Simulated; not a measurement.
# Which way do the moments of EuSi2Rh2 point?

Aim: the direction that the moments of EuSi2Rh2 prefer, and how far the answer is converged.

Calculated with an electronic-structure code; LDA with U = 6 eV on Eu f; plane-wave spin-polarised DFT, collinear, default PAW files, self-consistent single point.

In doubt: warnings of the run leave room for a lower electronic state (in some of the runs), so energies may not be the lowest and differences between runs may mislead.

## 1. Starting point

It takes space group I4/mmm (No. 139, tetragonal). Conventional cell: a = 4.097 Å, b = 4.097 Å, c = 10.237 Å, α = 90.00°, β = 90.00°, γ = 90.00°. Nearest to Eu lie 10 Si at 3.19 to 3.79 Å and 8 Rh at 3.28 Å. Nearest to Si lie 4 Rh at 2.39 Å and 5 Si at 2.66 to 3.80 Å and 5 Eu at 3.19 to 3.79 Å. Nearest to Rh lie 4 Si at 2.39 Å and 4 Rh at 2.90 Å and 4 Eu at 3.28 Å. Farther neighbours are not listed.

## 2. The magnetic state

The anisotropy is taken about the ferromagnetic state from the start «ferro +», the lowest with moments of 3 typed orders that finished (1 did not); other orders were not tried. Wavevectors q are in fractions of the reciprocal vectors of the smallest cell of the crystal, not of the conventional one.

Contents of input.yaml:

```yaml
crystal:
  lattice:
    - [-2.0487436857, 2.0487436857, 5.1187180252]
    - [2.0487436857, -2.0487436857, 5.1187180252]
    - [2.0487436857, 2.0487436857, -5.1187180252]
  atoms:
    - { symbol: Eu, position: [0.0, 0.0, 0.0], spin: 7.0 }
    - { symbol: Si, position: [0.62977701, 0.62977701, 0.0] }
    - { symbol: Si, position: [0.37022299, 0.37022299, 0.0] }
    - { symbol: Rh, position: [0.75, 0.25, 0.5] }
    - { symbol: Rh, position: [0.25, 0.75, 0.5] }
magnetization:
  spin_polarized: true
kpoints:
  mp_grid: { grid: [12, 12, 12] }
hamiltonian:
  xc: lda
  hubbard: { sites: [{ species: Eu, l: f, u_eff: 6.0 }] }
scf:
  occupations: { method: fermi_dirac, width: 0.1 }
checkpoint:
  write: ground.run
  compress: false
  write_wavefunctions: false
  write_every: 100000
```

Launch:

```sh
> dft run input.yaml --threads 4 --pin off --max-ram 8192MiB --backend cpu --events-out ev --progress --plain --runs-dir out
```

Numbers of over 12 decimals in the logs are rounded to 6 here.

Log:

```text
basis.fft_grid_basis auto: the FFT boxes are laid along the combinations [[1, 0, 1], [0, 1, 1], [0, 0, 1]] of the cell's own vectors, 4.097, 4.097 and 5.882 Å long. The dense box has 30×30×40 points. Along the cell's own vectors, as sized, it would have 40×40×40, 1.78 times as many. Of the 16 symmetry operations that the crystal satisfies within crystal.symmetry.tolerance (time reversal apart; of a slab, those that k [...]
Eu: projections on atomic orbitals take those of the free atom [Kr 4d10] 4f7 5s2 5p6 5d0 6s2, of charge +0.00 (hamiltonian.pseudopotentials.projection_atoms); the dataset's partial waves leave at most 1.0e-3 of an orbital's norm unspanned inside its sphere
Si: projections on atomic orbitals take those of the free atom [Ne] 3s2 3p2, of charge +0.00 (hamiltonian.pseudopotentials.projection_atoms); the dataset's partial waves leave at most 6.1e-8 of an orbital's norm unspanned inside its sphere
Rh: projections on atomic orbitals take those of the free atom [Ar 3d10] 4s2 4p6 4d8 5s1, of charge +0.00 (hamiltonian.pseudopotentials.projection_atoms); the dataset's partial waves leave at most 8.9e-6 of an orbital's norm unspanned inside its sphere
Engine: dft, aarch64-unknown-linux-gnu
Pseudopotentials: kind: paw
Pseudopotential: Eu, paw, valence charge 17, recommended cutoff 420 eV (normal), Eu.paw
Pseudopotential: Si, paw, valence charge 4, recommended cutoff 420 eV (normal), Si.paw
Pseudopotential: Rh, paw, valence charge 17, recommended cutoff 420 eV (normal), Rh.paw
Functional definition: SPW92
  exchange = slater_x
  correlation = pw_c
Crystal: 5 atoms, lattice volume = 85.940 Å³
Basis set: ecut = 420 eV, 1677 PW (Γ), FFT grids on a1+a3, a2+a3, a3
Bands: 43, of which v1, the nominal top of the filled ones, is band 30 counted from 1 (29 counted from 0)
Symmetry: 16 space group operations
Space group: I4/mmm (ITA 139), of the structure as read, at distance tolerance 4.4e-5 Å
Magnetic group: BNS 139.531 (UNI 1191), of the structure as read, at distance tolerance 4.4e-5 Å
k-points: 163 of 1728
Non-local potential: Eu, projectors of the file, l = 0: 3, l = 1: 2, l = 2: 2, l = 3: 3
Non-local potential: Si, projectors of the file, l = 0: 2, l = 1: 2, l = 2: 2
Non-local potential: Rh, projectors of the file, l = 0: 3, l = 1: 2, l = 2: 2, l = 3: 1
PAW form: soft (Blöchl's): semilocal exchange-correlation on the pseudo side does not see the compensation charge
PAW frozen core: Eu, regenerated for the run's functional, and the local potential with it (the file was generated under x = pbe(κ = 0.804, μ = 0.219515), c = pbe(β = 0.066725))
PAW frozen core: Si, regenerated for the run's functional, and the local potential with it (the file was generated under x = pbe(κ = 0.804, μ = 0.219515), c = pbe(β = 0.066725))
PAW frozen core: Rh, regenerated for the run's functional, and the local potential with it (the file was generated under x = pbe(κ = 0.804, μ = 0.219515), c = pbe(β = 0.066725))
PAW one-centre angular grid: Eu, 590 points (default); XC on 64 Gauss nodes
PAW one-centre angular grid: Si, 110 points (default); XC on 64 Gauss nodes
PAW one-centre angular grid: Rh, 590 points (default); XC on 64 Gauss nodes
Initial density: superposition of atomic densities (chi_scale 0.1, normalization cell, long waves kept (reshape's long-wave potential 0.02 eV rms))
Initial wavefunctions: pseudopotential atomic-orbital guess
Functional: x = slater, c = lda
SCF iter   1: F=—  HF=-22347.409660 eV  |F-HF|=—  |Δ(HF+E_count)|=         —  Δρ=8.25e-2 (↑8.25e-2 ↓7.29e-2)  dr2=2.73e1  dr2_m=5.23e-1  M=6.965 μB ∫|m|=7.145 μB  β_m=0.30  ethr=3.10e-3  ⟨swp⟩=6.3  Hψ=57165  notcnv=0  defer=122
preconditioner: auto → Kerker (q_TF=auto, 2.563 Å⁻¹)  [metal: Δε(μ)=0.008 eV  Ē_g=10.414 eV  σ=0.100 eV  W_gap=0.02  n_scr=32 (ndim 8)  ℏωp=25.6 eV  f_vac=0.000  D(μ)=2.18/eV (n_scr^D=10)]
[...]
SCF iter   8: F=—  HF=-22345.040349 eV  |F-HF|=—  |Δ(HF+E_count)|=   9.22e-5  Δρ=2.44e-4 (↑2.44e-4 ↓1.55e-4)  dr2=2.68e-4  dr2_m=5.81e-6  M=7.085 μB ∫|m|=7.150 μB  β_m=0.91  ethr=1.13e-6  ⟨swp⟩=1.2  Hψ=14122  notcnv=0
Initial density: handed on by an earlier stage of this run
iter 1 solved again at ethr=5.54e-7 eV; its pass at ethr=1.69e-6 eV (dr2=3.27e-4 eV) is discarded
SCF iter   1: F=—  HF=-22345.040450 eV  |F-HF|=—  |Δ(HF+E_count)|=         —  Δρ=5.16e-4 (↑5.16e-4 ↓1.59e-4)  dr2=5.49e-4  dr2_m=4.28e-5  M=7.083 μB ∫|m|=7.147 μB  ethr=5.54e-7  ⟨swp⟩=1.5  Hψ=100804  notcnv=0
iteration 1: the SCF starts in the orbital order of the open f shells that the search before it chose, by its bands or by converging an SCF in each of two, with that order's moments; no other order was found more than 0.2 meV higher (one found slightly lower counts as degenerate)
preconditioner: auto → Kerker (q_TF=auto, 2.563 Å⁻¹)  [metal: Δε(μ)=0.004 eV  Ē_g=10.790 eV  σ=0.100 eV  W_gap=0.01  n_scr=32 (ndim 8)  ℏωp=25.6 eV  f_vac=0.000  D(μ)=1.79/eV (n_scr^D=10)]
spin=Collinear: Kerker preconditioning applied to the charge; magnetization (m = ρ↑ − ρ↓) channel mixes plain (no charge-response kernel on spin).
SCF iter   2: F=—  HF=-22345.041402 eV  |F-HF|=—  |Δ(HF+E_count)|=         —  Δρ=1.32e-3 (↑1.32e-3 ↓7.10e-4)  dr2=6.26e-3  dr2_m=1.72e-4  M=7.088 μB ∫|m|=7.155 μB  β_m=0.30  ethr=5.54e-7  ⟨swp⟩=3.2  Hψ=27740  notcnv=0  defer=1
Mixer restart at iter 2: flushing history
SCF iter   3: F=—  HF=-22345.040660 eV  |F-HF|=—  |Δ(HF+E_count)|=   7.42e-4  Δρ=4.59e-4 (↑4.59e-4 ↓2.73e-4)  dr2=1.45e-3  dr2_m=1.25e-5  M=7.087 μB ∫|m|=7.153 μB  β_m=0.36  ethr=5.54e-7  ⟨swp⟩=2.1  Hψ=24075  notcnv=0  defer=19
SCF iter   4: F=—  HF=-22345.040477 eV  |F-HF|=—  |Δ(HF+E_count)|=   1.84e-4  Δρ=1.72e-4 (↑1.72e-4 ↓1.72e-4)  dr2=3.91e-4  dr2_m=1.70e-7  M=7.086 μB ∫|m|=7.152 μB  β_m=0.68  ethr=5.54e-7  ⟨swp⟩=2.0  Hψ=20772  notcnv=0  defer=28
SCF iter   5: F=—  HF=-22345.040345 eV  |F-HF|=—  |Δ(HF+E_count)|=   1.32e-4  Δρ=9.96e-5 (↑9.96e-5 ↓5.19e-5)  dr2=2.13e-5  dr2_m=1.49e-6  M=7.085 μB ∫|m|=7.151 μB  β_m=0.84  ethr=5.54e-7  ⟨swp⟩=2.0  Hψ=20160  notcnv=0  defer=30
SCF iter   6: F=—  HF=-22345.040352 eV  |F-HF|=—  |Δ(HF+E_count)|=   7.11e-6  Δρ=3.12e-5 (↑3.12e-5 ↓3.02e-5)  dr2=3.57e-6  dr2_m=3.44e-8  M=7.085 μB ∫|m|=7.150 μB  β_m=0.87  ethr=3.61e-8  ⟨swp⟩=2.0  Hψ=19717  notcnv=0  defer=29
SCF iter   7: F=—  HF=-22345.040352 eV  |F-HF|=—  |Δ(HF+E_count)|=   6.13e-7  Δρ=1.52e-5 (↑1.52e-5 ↓6.72e-6)  dr2=5.43e-7  dr2_m=2.49e-8  M=7.085 μB ∫|m|=7.150 μB  β_m=0.89  ethr=6.05e-9  ⟨swp⟩=2.0  Hψ=20953  notcnv=0  defer=29
SCF iter   8: F=—  HF=-22345.040352 eV  |F-HF|=—  |Δ(HF+E_count)|=   5.94e-9  Δρ=3.25e-6 (↑3.25e-6 ↓3.20e-6)  dr2=6.95e-8  dr2_m=8.06e-11  M=7.085 μB ∫|m|=7.150 μB  β_m=0.95  ethr=9.20e-10  ⟨swp⟩=2.0  Hψ=19645  notcnv=0  defer=29
SCF iter   9: F=-22345.040352 eV  HF=-22345.040352 eV  |F-HF|=8.15e-9  |Δ(HF+E_count)|=   1.11e-8  Δρ=1.50e-6 (↑1.50e-6 ↓1.24e-6)  dr2=1.02e-8  dr2_m=1.82e-10  M=7.085 μB ∫|m|=7.150 μB  ethr=1.18e-10  ⟨swp⟩=1.5  Hψ=38170  notcnv=0
SCF 1 converged in 9 iterations: F = -22345.040352 eV  dr2 = 1.02e-8
[...]
SCF converged after 17 iterations (8 of them in the search for the orbital order of the open f shells)
Magnetization: 7.0847 μB (33.0423 up, 25.9577 down)
Absolute magnetization: 7.1498 μB (∫|ρ↑−ρ↓|, with the PAW one-centre terms)
Spin contamination: 0.0697 ħ² per cell (⟨S²⟩ above its minimum at these occupations)
Per-site moments (μB) at R_I (Å): [(6.869725, 1.314823), (-0.0024142, 0.985880), (-0.0024142, 0.985880), (-0.007745, 0.985880), (-0.007745, 0.985880)]
Free energy (F): -22345.040352 eV
Harris-Foulkes:  -22345.040352 eV  (|F-HF|=8.15e-9)
Internal energy: -22344.980627 eV  (E = F + TS)
E sigma→0 (E₀):  -22345.010490 eV
Entropy (-TS):   -0.059725 eV (-11.945 meV/atom)
Fermi energy:    14.688982 eV
--- Per-component energies (eV) ---
  E_band       = -307.916162
  E_kinetic    = 1590.822584
  E_local      = -6571.605935  (includes V_loc(G=0)·N_el)
  E_nonlocal   = 1254.940539
  E_hartree    = 2541.144140
  E_xc         = -731.348044
  E_vxc        = -859.369545  (∫ρ·V_xc dr)
  E_hubbard    = 0.259345  (on-site DFT+U / exact-exchange correction)
  E_vhub       = -20.313237  (the Hubbard potential's part of the band-sum identity)
  E_paw        = -14090.960705  (= ΣΔE_a)
  E_vpaw       = -784.686393  (= ΣTr[D̂ρ^β])
  E_aug_tail   = 0.001544  (compensation charges beyond the density's cutoff)
  E_ewald      = -6340.782610
  E_core_change = 2.548514  (= ΣΔE_core)
  E_smearing   = -0.059725  (= −TS)
  E_closure    = 0.000000  (closes the sum)
  Σ components = -22345.040352   (vs F -22345.040352, Δ=0.00e0)
Occupation matrices written to <dir>
```

Run time: 54 s. Hardware: 4 threads of Arm Neoverse V2, shared host; peak memory 1.2 GiB; 3.4 min of CPU time.

Site moment by atom:

```csv
atom,site moment (μB)
Eu1,6.87
Si2,0.00
Si3,0.00
Rh4,-0.01
Rh5,-0.01
```

## 3. Anisotropy on a 14×14×14 mesh

Without spin–orbit coupling the computed energy does not depend on the moments' direction. This run adds it in second variation and turns the moments along several directions.

input.yaml: that of step 2 with these lines changed.

```diff
@@ -6,3 +6,3 @@
   atoms:
-    - { symbol: Eu, position: [0.0, 0.0, 0.0], spin: 7.0 }
+    - { symbol: Eu, position: [0.0, 0.0, 0.0], spin: 6.9 }
     - { symbol: Si, position: [0.62977701, 0.62977701, 0.0] }
@@ -20,6 +20,9 @@
   occupations: { method: fermi_dirac, width: 0.1 }
+  lower_state_search: "off"
+output:
+  eigenstates:
+    nscf_kmesh: { grid: [14, 14, 14] }
+    top_band: c90
+    magnetocrystalline_anisotropy: {}
 checkpoint:
-  write: ground.run
-  compress: false
-  write_wavefunctions: false
-  write_every: 100000
+  read: ground.run
```

Log:

```text
Warning: checkpoint.read: spin seed differs: saved …, current …; the loaded state replaces the seed-built initial guess (but the starting_ns of a DFT+U solve that opens without the state's occupation matrices), so the run may converge into the producing seed's basin, or, where the symmetry group that follows from this deck's starting moments and starting_ns does not hold the saved magnetisation, lose that magnetisation at its first build. Where atoms have moved since the state was saved, this difference can also decide whether moments are moved with them. A self-consistent run of this deck without the state starts from its starting moments and, under a DFT+U term, its starting_ns
[...]
Crystal: 5 atoms, lattice volume = 85.940 Å³
Basis set: ecut = 420 eV, 1677 PW (Γ), FFT grids on a1+a3, a2+a3, a3
Bands: 40, of which v1, the nominal top of the filled ones, is band 30 counted from 1 (29 counted from 0)
[... 1 set-up line left out ...]
[...]
k-points: 163 of 1728
[...]
Stability of the state it starts from, as read at its close in the collinear treatment: not read negative (Ritz values of 1 − χ₀K, real part plus size of imaginary part, from 0.86 to 1.2, by its mixing steps under the symmetry group of the SCF that read it); nothing settles its magnetic order
Starting moments: Σ|m| = 6.9 μB on 1 of 5 sites; this step starts from the density that it was given
[...]
SCF iter   1: F=—  HF=-22345.040354 eV  |F-HF|=—  |Δ(HF+E_count)|=         —  Δρ=1.43e-6 (↑1.43e-6 ↓1.22e-6)  dr2=1.01e-8  dr2_m=2.51e-10  M=7.085 μB ∫|m|=7.150 μB  β_m=0.30  ethr=3.56e-7  ⟨swp⟩=3.4  Hψ=94537  notcnv=0
eigensolver tolerance schedule: the retry pair's looser diagonalisation over-reported the residual by 20760.12 of it (diagonalisation noise at an unbounded share of the residual, at the tolerance the schedule requests for it); recorded, not acted on — ethr = c·dr2/N_el stays at c = 1.0e-1
[...]
SCF iter   2: F=—  HF=-22345.040352 eV  |F-HF|=—  |Δ(HF+E_count)|=   2.00e-6  Δρ=7.42e-7 (↑6.95e-7 ↓7.42e-7)  dr2=3.77e-9  dr2_m=1.09e-11  M=7.085 μB ∫|m|=7.150 μB  β_m=0.41  ethr=1.71e-11  ⟨swp⟩=9.3  Hψ=60255  notcnv=0
SCF iter   3: F=-22345.040352 eV  HF=-22345.040352 eV  |F-HF|=8.15e-10  |Δ(HF+E_count)|=  4.47e-10  Δρ=4.37e-7 (↑3.89e-7 ↓4.37e-7)  dr2=1.45e-9  dr2_m=1.87e-12  M=7.085 μB ∫|m|=7.150 μB  ethr=6.39e-12  ⟨swp⟩=1.2  Hψ=28055  notcnv=0
SCF 1 converged in 3 iterations: F = -22345.040352 eV  dr2 = 1.45e-9
[...]
NSCF: frozen V_eff on 244 k-points
Magnetocrystalline anisotropy: 0 of 244 k-points coupled
Magnetocrystalline anisotropy: 64 of 244 k-points coupled
[...]
Magnetocrystalline anisotropy: 244 of 244 k-points coupled
WARN: output.eigenstates.magnetocrystalline_anisotropy: its error can be most of it. The directions' energies differ by 6.78e-5 eV, and taking the induced magnetisation to first order in the spin–orbit coupling leaves an estimated error of 2.68e-4 eV. Compare self-consistent runs with magnetization.spin_orbit
SCF converged after 3 iterations
Magnetization: 7.0847 μB (33.0423 up, 25.9577 down)
Absolute magnetization: 7.1498 μB (∫|ρ↑−ρ↓|, with the PAW one-centre terms)
[...]
Per-site moments (μB) at R_I (Å): [(6.869721, 1.314823), (-0.00241415, 0.985880), (-0.00241415, 0.985880), (-0.00774482, 0.985880), (-0.00774482, 0.985880)]
Free energy (F): -22345.040352 eV
[...]
Internal energy: -22344.980627 eV  (E = F + TS)
E sigma→0 (E₀):  -22345.010490 eV
Entropy (-TS):   -0.059725 eV (-11.945 meV/atom)
Fermi energy:    14.688977 eV
[...]
--- Band table (eV; the first three rows and the last of 326) ---
  k-point 0 ↑: bands = [... 26 lower, 13.2257, 13.2284, 13.2284, 13.3680, 13.5867, 14.0728, 14.0728, 14.5992, ... 6 higher]
  k-point 1 ↑: bands = [... 26 lower, 13.1701, 13.2678, 13.3335, 13.4013, 13.4379, 13.5896, 14.0631, 14.7793, ... 6 higher]
  k-point 2 ↑: bands = [... 26 lower, 13.1149, 13.1482, 13.2888, 13.3358, 13.4472, 13.5699, 14.0512, 14.6524, ... 6 higher]
  k-point 162 ↓: bands = [... 26 lower, 15.4693, 16.7975, 18.2642, 19.0211, 19.4177, 19.4177, 19.7486, 20.3825, ... 6 higher]
Occupation matrices written to <dir>
```

It took 2.2 min on 4 threads; peak memory 2.9 GiB; 8.4 min of CPU time.

Read from the output:

```yaml
free_energy: -22345.0404 eV
magnetization: 7.085 μB
symmetry_operations: 16
final_state: ferromagnetic
electrons_in_the_hubbard_shells: 6.944 electrons
kernel_scale: 1.005
goldstone_residual: 0.007898
uniaxial_constants_k1_k2: 0.05785, 0.008995 meV
k1_k2_by_tetrahedra: 0.05467, 0.008421 meV
```

Force theorem, second variation; meV a cell from the first direction. Anisotropy, by row:

```csv
x,y,z,energy (meV),energy tetrahedra (meV),beyond first order (meV),spread (meV),spread tetrahedra (meV),on atom Eu1 (meV),on atom Si2 (meV),on atom Si3 (meV),on atom Rh4 (meV),on atom Rh5 (meV)
0,0,1,0,0,0.2681,0,0,0,0,0,0,0
-0.7071,0.7071,0,0.06784,0.06419,0.197,0.01578,0.1095,0.1078,4.58e-6,4.58e-6,-0.03746,-0.03746
-1,0,0,0.06584,0.062,0.1959,0.02791,0.1149,0.1038,-4.13e-5,-4.13e-5,-0.03704,-0.03704
-0.5,0.5,0.7071,0.03142,0.02972,0.1528,0.02014,0.06598,0.04715,-6.31e-5,-6.31e-5,-0.01698,-0.01698
```

Energies count from the first direction. The columns «spread» are the scatter between sub-meshes. A cell here is the cell of the run, with 5 atoms. «Beyond first order» is the run's estimate of what its approximation leaves out. The last columns give the parts found on single atoms, which need not add up to the whole.

The directions spread over 0.0678 meV a cell, the easiest of those tried, (0.00, 0.00, 1.00), lying 0° from the conventional c axis. The largest of the run's measures of uncertainty (scatter between sub-meshes where computed, gap between the sums, terms beyond first order) is 0.268 meV.

## 4. Anisotropy on a 10×10×10 mesh

Differences of this size are sensitive to the sampling, so the pass is repeated on another mesh.

input.yaml: that of step 3 with these lines changed.

```diff
@@ -23,3 +23,3 @@
   eigenstates:
-    nscf_kmesh: { grid: [14, 14, 14] }
+    nscf_kmesh: { grid: [10, 10, 10] }
     top_band: c90
```

Log:

```text
[...]
Crystal: 5 atoms, lattice volume = 85.940 Å³
Basis set: ecut = 420 eV, 1677 PW (Γ), FFT grids on a1+a3, a2+a3, a3
Bands: 40, of which v1, the nominal top of the filled ones, is band 30 counted from 1 (29 counted from 0)
[... 1 set-up line left out ...]
[...]
k-points: 163 of 1728
[...]
SCF iter   3: F=-22345.040352 eV  HF=-22345.040352 eV  |F-HF|=8.15e-10  |Δ(HF+E_count)|=  4.47e-10  Δρ=4.37e-7 (↑3.89e-7 ↓4.37e-7)  dr2=1.45e-9  dr2_m=1.87e-12  M=7.085 μB ∫|m|=7.150 μB  ethr=6.39e-12  ⟨swp⟩=1.2  Hψ=28055  notcnv=0
SCF 1 converged in 3 iterations: F = -22345.040352 eV  dr2 = 1.45e-9
[...]
Magnetocrystalline anisotropy: 0 of 102 k-points coupled
Magnetocrystalline anisotropy: 64 of 102 k-points coupled
Magnetocrystalline anisotropy: 102 of 102 k-points coupled
[...]
SCF converged after 3 iterations
Magnetization: 7.0847 μB (33.0423 up, 25.9577 down)
Absolute magnetization: 7.1498 μB (∫|ρ↑−ρ↓|, with the PAW one-centre terms)
[...]
Per-site moments (μB) at R_I (Å): [(6.869721, 1.314823), (-0.00241415, 0.985880), (-0.00241415, 0.985880), (-0.00774482, 0.985880), (-0.00774482, 0.985880)]
Free energy (F): -22345.040352 eV
[...]
Internal energy: -22344.980627 eV  (E = F + TS)
E sigma→0 (E₀):  -22345.010490 eV
Entropy (-TS):   -0.059725 eV (-11.945 meV/atom)
Fermi energy:    14.688977 eV
[...]
--- Band table (eV; the first three rows and the last of 326) ---
  k-point 0 ↑: bands = [... 26 lower, 13.2257, 13.2284, 13.2284, 13.3680, 13.5867, 14.0728, 14.0728, 14.5992, ... 6 higher]
  k-point 1 ↑: bands = [... 26 lower, 13.1701, 13.2678, 13.3335, 13.4013, 13.4379, 13.5896, 14.0631, 14.7793, ... 6 higher]
  k-point 2 ↑: bands = [... 26 lower, 13.1149, 13.1482, 13.2888, 13.3358, 13.4472, 13.5699, 14.0512, 14.6524, ... 6 higher]
  k-point 162 ↓: bands = [... 26 lower, 15.4693, 16.7975, 18.2642, 19.0211, 19.4177, 19.4177, 19.7486, 20.3825, ... 6 higher]
Occupation matrices written to <dir>
```

The job ended after 67 s (4 threads; peak memory 1.7 GiB).

Numbers from this step:

| Quantity | Value |
| --- | --- |
| free energy | -22345.0404 eV |
| magnetization | 7.085 μB |
| symmetry operations | 16 |
| final state | ferromagnetic |
| electrons in the Hubbard shells | 6.944 electrons |
| kernel scale | 1.005 |
| Goldstone residual | 0.007855 |
| uniaxial constants K1, K2 | 0.05965, 0.008821 meV |
| K1, K2 by tetrahedra | 0.03914, 0.003855 meV |

Force theorem, second variation; meV a cell from the first direction. Anisotropy, by row:

```csv
x,y,z,energy (meV),energy tetrahedra (meV),beyond first order (meV),spread (meV),spread tetrahedra (meV),on atom Eu1 (meV),on atom Si2 (meV),on atom Si3 (meV),on atom Rh4 (meV),on atom Rh5 (meV)
0,0,1,0,0,0.268,0,0,0,0,0,0,0
-0.7071,0.7071,0,0.06947,0.04448,0.1969,0.1917,0.2641,0.1085,-4.03e-5,-4.03e-5,-0.0369,-0.0369
-1,0,0,0.06748,0.04151,0.1959,0.1889,0.2516,0.1044,-8.47e-5,-8.47e-5,-0.0365,-0.0365
-0.5,0.5,0.7071,0.03228,0.0209,0.1528,0.09725,0.1369,0.04751,-8.58e-5,-8.58e-5,-0.01669,-0.01669
```

The directions spread over 0.0695 meV a cell, the easiest of those tried, (0.00, 0.00, 1.00), lying 0° from the conventional c axis. The largest of the run's measures of uncertainty (scatter between sub-meshes where computed, gap between the sums, terms beyond first order) is 0.268 meV.

## 5. Convergence

```csv
mesh,range of energies (meV a cell),"easiest, from c (°)",time
10×10×10,0.0695,0,67 s
14×14×14,0.0678,0,2.2 min
```

## 6. What came out

- spread of the directions' energies: 0.0678 meV a cell
- largest measure of uncertainty: 0.268 meV

**Reading.** The easy direction is not determined: the directions spread over 0.0678 meV a cell, while its error estimate, its scatter between sub-meshes or the gap between its two sums reaches 0.268 meV. Between the last two meshes the direction of the smeared sum stays and the size goes from 0.0695 to 0.0678 meV.

Caveats: The dipole–dipole energy is not included. The cell is a computed entry of a database, at its computed volume; whether it is the phase that this substance takes at low temperature was not checked, so the results belong to this structure alone. The 4f shell is half filled, so it carries no orbital moment to first order.

[Logs and program files are shortened in this print: banners, set-up blocks, solver, clock and traceback lines can be left out without a mark of their own.]

[Logs are printed without paths, hosts, clocks, repeated set-up lines and the standing remarks that a program may print on its own settings, such as how far it seeks lower states.]

[Hosts, paths, dates, database ids (printed as entryN), source tags and the programs' standing remarks are cut or masked in the printed files.]

[Where a cell is said to come from a database of computed structures, the database is the Materials Project.]
